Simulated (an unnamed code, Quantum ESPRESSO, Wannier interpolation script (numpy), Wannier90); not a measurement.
# Berry curvature and Hall response of FeCo, part 3 of 4

How large a transverse current does the Berry curvature of FeCo drive, and how does it follow the filling?

Quantum ESPRESSO and Wannier90; PBE, plane waves, spinors with spin–orbit coupling; Wannier interpolation.

So far. Step 2 (SCF on spinors): The run ends ferromagnetic, in the typed pattern.

## (9) Berry-phase sums

Level of this step: Wannier interpolation of PBE plane-wave DFT on spinors with spin-orbit coupling, PseudoDojo norm-conserving fully relativistic potentials; rigid bands, intrinsic parts; majority spin along the axis (Wannier interpolation script (numpy)).

The Berry curvature peaks sharply where spin–orbit coupling splits states near the Fermi energy, so the sum is repeated on finer meshes, and a temperature smooths the occupation step.

A script takes Wannier90's subspace and gauge as they are, with no iterations of its own, and reads the exact spin matrices. Pairs of states closer than 0.02 eV are damped in the spin and orbital sums (the key broadening serves the optics alone). Meshes are rounded to multiples of the Wannier mesh, and the results are averaged over the point group, which imposes its zeros and equalities. Vectors are given as (σ_yz, σ_zx, σ_xy). The axis is that of the majority spin, which the programs print as a positive magnetization (up less down electrons); the magnetic moment of electrons points against their spin, so papers that count along it give the other sign.

Input file berry.in:

```
seed = w
model = wannier90
reduce_mesh = true
fermi_energy = 18.41455
temperature = 300
threads = 4
electrons = 17
moments = 0.000 -0.000 2.872  -0.000 0.000 1.821
meshes = 25 25 25  60 60 60  90 90 90
outer_window = 9.12 68.38
frozen_window = 9.12 21.41
broadening = 0.2
plane = -0.5 -0.5 -0.0  1 0 0  0 1 0
plane_points = 61
node_window = 0.2
node_mesh = 14
```

Started as:

```sh
python berry.py berry.in
```

What it wrote:

```text
Wannier interpolation of Berry-phase quantities

 bands 74, functions 36, k-points 125 (5 5 5), neighbours 6
 states in the outer window: 64 to 73; frozen: 20 to 24
 subspace: Omega_I = 19.6682 A^2 [...]; least singular value of the projections 2.53e-01; [...]; share on the trial orbitals 0.9805
 total spread 36.0282 A^2
   n      centre (A)                     spread (A^2)
   1    1.4285    1.4285    1.4285     1.6540
   2    1.4285    1.4285    1.4285     1.6930
   3    1.4285    1.4285    1.4285     1.5873
   4    1.4285    1.4285    1.4285     1.6297
   5    1.4285    1.4285    1.4285     1.5873
   6    1.4285    1.4285    1.4285     1.6297
[...]
sums are averaged over 16 operations of the point group (8 with time reversal)
 Fermi level of the model for 17 electrons at 300 K: 18.4164 eV (+2 meV from the typed one)
 model ready after 28 s

 anomalous Hall conductivity at the Fermi level (S/cm)
   mesh            T = 0: yz          zx          xy    |  T: yz          zx          xy       seconds   points summed
   25   25   25          0.0         0.0      -265.2  |         0.0         0.0      -269.0      25.3     15625
   60   60   60          0.0         0.0      -244.2  |         0.0         0.0      -258.1      38.4     24500
   90   90   90          0.0         0.0      -257.9  |         0.0         0.0      -268.6     105.8     68750
 mesh 25 25 25: spin Hall z:xy x:yz y:zx       0.2     578.6     562.3; orbital    1721.0    1604.9    1651.5; Nernst   0.000   0.000   0.398
 mesh 60 60 60: spin Hall z:xy x:yz y:zx      -7.7     456.2     556.4; orbital    1703.3    1672.0    1635.6; Nernst   0.000   0.000   0.510
 mesh 90 90 90: spin Hall z:xy x:yz y:zx      -6.9     528.1     629.2; orbital    1685.8    1650.8    1609.6; Nernst   0.000   0.000   0.534
 largest part removed by the averaging on the shifted mesh 25 25 25 (noise of model and mesh): ahc 1, shc 60, ohc 92

 at the Fermi level, T = 300 K: states below 17.000, density of states 1.259 /eV a cell
 anomalous Nernst conductivity yz zx xy (A/(m K)):     0.000     0.000     0.534
 plasma energies xx yy zz (eV):    6.324    6.324    6.257
 spin moment of the model (muB):    0.000    0.000    4.612
 orbital moment about the atoms (muB):   0.0000   0.0000   0.1480
 spin Hall conductivity ((hbar/e) S/cm); rows current, columns field
   x         0.0        0.0        0.0
             0.0        0.0      528.1
             0.0     -629.2        0.0
   y         0.0        0.0     -528.1
             0.0        0.0        0.0
           629.2        0.0        0.0
   z         0.0       -6.9        0.0
             6.9        0.0        0.0
             0.0        0.0        0.0
 orbital (atom-centred) Hall conductivity ((hbar/e) S/cm); rows current, columns field
   x         0.0        0.0        0.0
             0.0        0.0     1650.8
             0.0    -1609.6        0.0
   y         0.0        0.0    -1650.8
             0.0        0.0        0.0
          1609.6        0.0        0.0
   z         0.0     1685.8        0.0
         -1685.8        0.0        0.0
             0.0        0.0        0.0
[...]
curvature map on 61 x 61 points: largest |Omega| x y z (A^2)        0.0        0.0       13.2

 touching points of neighbouring bands within 0.2 eV: 11 found (12 s; the search isn't exhaustive)
    k (fractional)              lower band  E-EF (eV)  Chern number
  -0.0113   0.3807   0.0000       19      -0.034 line or unresolved
   0.3807  -0.0113   0.0000       19      -0.034 line or unresolved
  -0.0163  -0.3606   0.0000       19       0.043 line or unresolved
  -0.3606  -0.0163   0.0000       19       0.043 line or unresolved
   0.0000   0.0000   0.4424       20      -0.181 line or unresolved
  -0.0412   0.4400   0.0000       19      -0.189 line or unresolved
   0.4400  -0.0412   0.0000       19      -0.189 line or unresolved
   0.0938   0.4412   0.0000       19      -0.117 line or unresolved
   0.4412   0.0938   0.0000       19      -0.117 line or unresolved
   0.3667  -0.0142   0.0000       19       0.019 line or unresolved
  -0.0142   0.3667   0.0000       19       0.019 line or unresolved

 done after 223 s
```

The job ended after 3.7 min (4 threads of Arm Neoverse N1, shared host; peak memory 0.6 GiB).

The model follows the run's bands within 1.5 eV of the Fermi energy to 7.9 meV r.m.s. and 86 meV at worst, inside the 50 and 400 meV that were set as limits.

On the meshes from coarse to fine the Hall conductivity along the spin axis at 300 K reads -269, -258 and -269 S/cm. The last step changes it by about 4 %.

On the meshes from coarse to fine the spin Hall component z:xy at 300 K reads 0, -8 and -7 (hbar/e) S/cm. The value is small, and the last step changes it by about 0.8.

T = 300 K, mesh [90, 90, 90]. The anomalous Hall conductivity, xy by shift of the Fermi energy, zero at the neutral filling:

shift of the Fermi energy (eV), anomalous Hall conductivity, xy (S/cm) and a bar from the least value:
```
    -1.50       1364 ##############################
    -1.35        -71 #########
    -1.20       -471 ###
    -1.05       -233 ######
    -0.95       -152 ########
    -0.80        -10 ##########
    -0.65       -112 ########
    -0.50       -127 ########
    -0.35       -116 ########
    -0.20       -220 #######
    -0.05       -229 ######
     0.00       -269 ######
     0.05       -297 #####
     0.20        -62 #########
     0.35       -320 #####
     0.50       -666 
     0.65       -458 ###
     0.80         72 ###########
     0.95        389 ################
     1.05         67 ###########
     1.20         19 ##########
     1.35         86 ###########
     1.50         55 ###########
```

T = 300 K, mesh [90, 90, 90]. The anomalous Nernst conductivity, xy by shift of the Fermi energy, zero at the neutral filling:

shift of the Fermi energy (eV), anomalous Nernst conductivity, xy (A/(m K)) and a bar from the least value:
```
    -1.50       10.8 ##############################
    -1.40        3.7 ###############
    -1.30        2.0 ############
    -1.20        1.1 ##########
    -1.10       -2.0 ####
    -1.00       -0.7 ######
    -0.90       -2.0 ####
    -0.80        0.3 ########
    -0.65        0.2 ########
    -0.55        0.1 ########
    -0.45        0.1 ########
    -0.35        0.0 ########
    -0.25        0.6 #########
    -0.15        0.0 ########
    -0.05        0.3 #########
     0.00        0.5 #########
     0.05        0.0 ########
     0.15       -1.6 #####
     0.25        0.6 #########
     0.35        3.6 ###############
     0.45        0.7 #########
     0.55       -1.2 #####
     0.65       -0.3 #######
     0.80       -3.8 
     0.90       -0.6 #######
     1.00        2.7 #############
     1.10        2.7 #############
     1.20       -2.6 ##
     1.30        0.3 ########
     1.40       -0.3 #######
     1.50        0.8 #########
```

Bands and moments of 0 K. Table of anomalous Nernst conductivity, xy by T:

```
T (K)  anomalous Nernst conductivity, xy (A/(m K))
   50                                        0.087
  100                                        0.369
  150                                        0.512
  200                                        0.564
  300                                        0.534
  400                                        0.412
  500                                        0.265
```

T = 300 K, mesh [90, 90, 90]. Table of spin Hall conductivity, z:xy by shift of the Fermi energy, zero at the neutral filling:

shift of the Fermi energy (eV), spin Hall conductivity, z:xy ((hbar/e) S/cm) and a bar from the least value:
```
    -1.50        237 ###############
    -1.40        132 #########
    -1.30        139 #########
    -1.20        124 #########
    -1.10        212 ##############
    -1.00        228 ###############
    -0.90        129 #########
    -0.80         32 ###
    -0.65         27 ###
    -0.55         25 ###
    -0.45         25 ###
    -0.35         32 ###
    -0.25          2 #
    -0.15        -18 
    -0.05        -10 #
     0.00         -7 #
     0.05          3 ##
     0.15         82 ######
     0.25        165 ###########
     0.35        -24 
     0.45          6 ##
     0.55         39 ####
     0.65        244 ###############
     0.80        468 ############################
     0.90        496 ##############################
     1.00        269 #################
     1.10         66 #####
     1.20         61 #####
     1.30        146 ##########
     1.40        188 ############
     1.50        238 ###############
```

The orbital current is built from atom-centred L of all projected shells; its size, and at times its sign, hang on that choice and on the model.

T = 300 K, mesh [90, 90, 90]. Orbital Hall conductivity, z:xy against shift of the Fermi energy, zero at the neutral filling:

```
shift of the Fermi energy (eV)  orbital Hall conductivity, z:xy ((hbar/e) S/cm)
                         -1.50                                             1791
                         -1.40                                             1881
                         -1.35                                             1860
                         -1.25                                             1799
                         -1.20                                             1746
                         -1.10                                             1585
                         -1.00                                             1333
                         -0.95                                             1173
                         -0.85                                             1033
                         -0.75                                             1087
                         -0.70                                             1114
                         -0.60                                             1189
                         -0.55                                             1231
                         -0.45                                             1319
                         -0.35                                             1424
                         -0.30                                             1473
                         -0.20                                             1568
                         -0.10                                             1636
                         -0.05                                             1661
                          0.00                                             1686
                          0.05                                             1706
                          0.10                                             1732
                          0.20                                             1805
                          0.30                                             1584
                          0.35                                             1449
                          0.45                                             1357
                          0.55                                             1325
                          0.60                                             1238
                          0.70                                             1190
                          0.75                                             1205
                          0.85                                             1006
                          0.95                                              691
                          1.00                                              643
                          1.10                                              760
                          1.20                                             1204
                          1.25                                             1348
                          1.35                                             1170
                          1.40                                              980
                          1.50                                              514
```

Sign(Ω) log10(1 + |Ω|/Å²), Ω along z of the filled states over k along [1.0, 0.0, 0.0] and k along [0.0, 1.0, 0.0].

Values, 12 rows by 16 columns, each cell a mean:
```
 0.25  0.12  0.06  0.04 -0.12 -0.15 -0.08 -0.12 -0.12 -0.08 -0.15 -0.12  0.04  0.06  0.12  0.25
 0.08  0.07  0.05  0.05 -0.04 -0.02  0.04 -0.06 -0.06  0.04 -0.02 -0.04  0.05  0.05  0.07  0.08
 0.04  0.05  0.04  0.04  0.04  0.04  0.06  0.04  0.04  0.06  0.04  0.04  0.04  0.04  0.05  0.04
-0.18 -0.10 -0.02  0.04  0.02  0.02  0.03  0.03  0.03  0.03  0.02  0.02  0.04 -0.02 -0.10 -0.18
-0.07 -0.02  0.10  0.04  0.03  0.02  0.02  0.02  0.02  0.02  0.02  0.03  0.04  0.10 -0.02 -0.07
-0.05 -0.19  0.03  0.04  0.03  0.02  0.02  0.02  0.02  0.02  0.02  0.03  0.04  0.03 -0.19 -0.05
-0.05 -0.19  0.03  0.04  0.03  0.02  0.02  0.02  0.02  0.02  0.02  0.03  0.04  0.03 -0.19 -0.05
-0.07 -0.02  0.10  0.04  0.03  0.02  0.02  0.02  0.02  0.02  0.02  0.03  0.04  0.10 -0.02 -0.07
-0.18 -0.10 -0.02  0.04  0.02  0.02  0.03  0.03  0.03  0.03  0.02  0.02  0.04 -0.02 -0.10 -0.18
 0.04  0.05  0.04  0.04  0.04  0.04  0.06  0.04  0.04  0.06  0.04  0.04  0.04  0.04  0.05  0.04
 0.08  0.07  0.05  0.05 -0.04 -0.02  0.04 -0.06 -0.06  0.04 -0.02 -0.04  0.05  0.05  0.07  0.08
 0.25  0.12  0.06  0.04 -0.12 -0.15 -0.08 -0.12 -0.12 -0.08 -0.15 -0.12  0.04  0.06  0.12  0.25
```
Columns: k along [1.0, 0.0, 0.0] from -0.5 to 0.5; rows upwards: k along [0.0, 1.0, 0.0] from -0.5 to 0.5.

Touching points found near the Fermi energy:

```
     k1       k2      k3  lower band of the model  E - EF (eV)  Chern number (0: line or unresolved)
-0.0113   0.3807       0                       19       -0.034                                     0
 0.3807  -0.0113       0                       19       -0.034                                     0
-0.0163  -0.3606       0                       19        0.043                                     0
-0.3606  -0.0163       0                       19        0.043                                     0
      0        0  0.4424                       20       -0.181                                     0
-0.0412     0.44       0                       19       -0.189                                     0
   0.44  -0.0412       0                       19       -0.189                                     0
 0.0938   0.4412       0                       19       -0.117                                     0
 0.4412   0.0938       0                       19       -0.117                                     0
 0.3667  -0.0142       0                       19        0.019                                     0
-0.0142   0.3667       0                       19        0.019                                     0
```

Lorentzian half width 0.2 eV; sound only where both levels lie in the frozen window. Table of interband conductivity by photon energy:

```
photon energy (eV)  Re xx = Re yy (S/cm)  Re zz (S/cm)  Re xy (S/cm)  Im xy (S/cm)
             0.000                  3172          3590          -143             0
             0.500                  1931          2040          -113             2
             1.000                  4044          4078          -253            55
             1.500                  4768          4779          -285          -110
             2.000                  6563          6564          -215          -280
             2.500                  8725          8717            41          -289
             3.000                  7424          7419            62          -184
             3.500                  5705          5710            86          -127
             4.000                  3983          3988            78           -83
             4.500                  3131          3129            66           -69
             5.000                  2764          2765            70           -58
             5.500                  2803          2806            82           -45
             6.000                  2915          2918            97           -17
```

(Part 3 of 4 ends here.)

[Logs and program files are shortened in this print: banners, set-up blocks, solver, clock and traceback lines can be left out without a mark of their own.]

[Logs are printed without paths, hosts, clocks, repeated set-up lines and the standing remarks that a program may print on its own settings, such as how far it seeks lower states.]

[Hosts, paths, dates, database ids (printed as entryN), source tags and the programs' standing remarks are cut or masked in the printed files.]

[Where a cell is said to come from a database of computed structures, the database is the Materials Project.]

[Lattice constants of own cells that a recipe calls measured were typed without a cited source.]

[This study's Quantum ESPRESSO runs used version 7.5.]
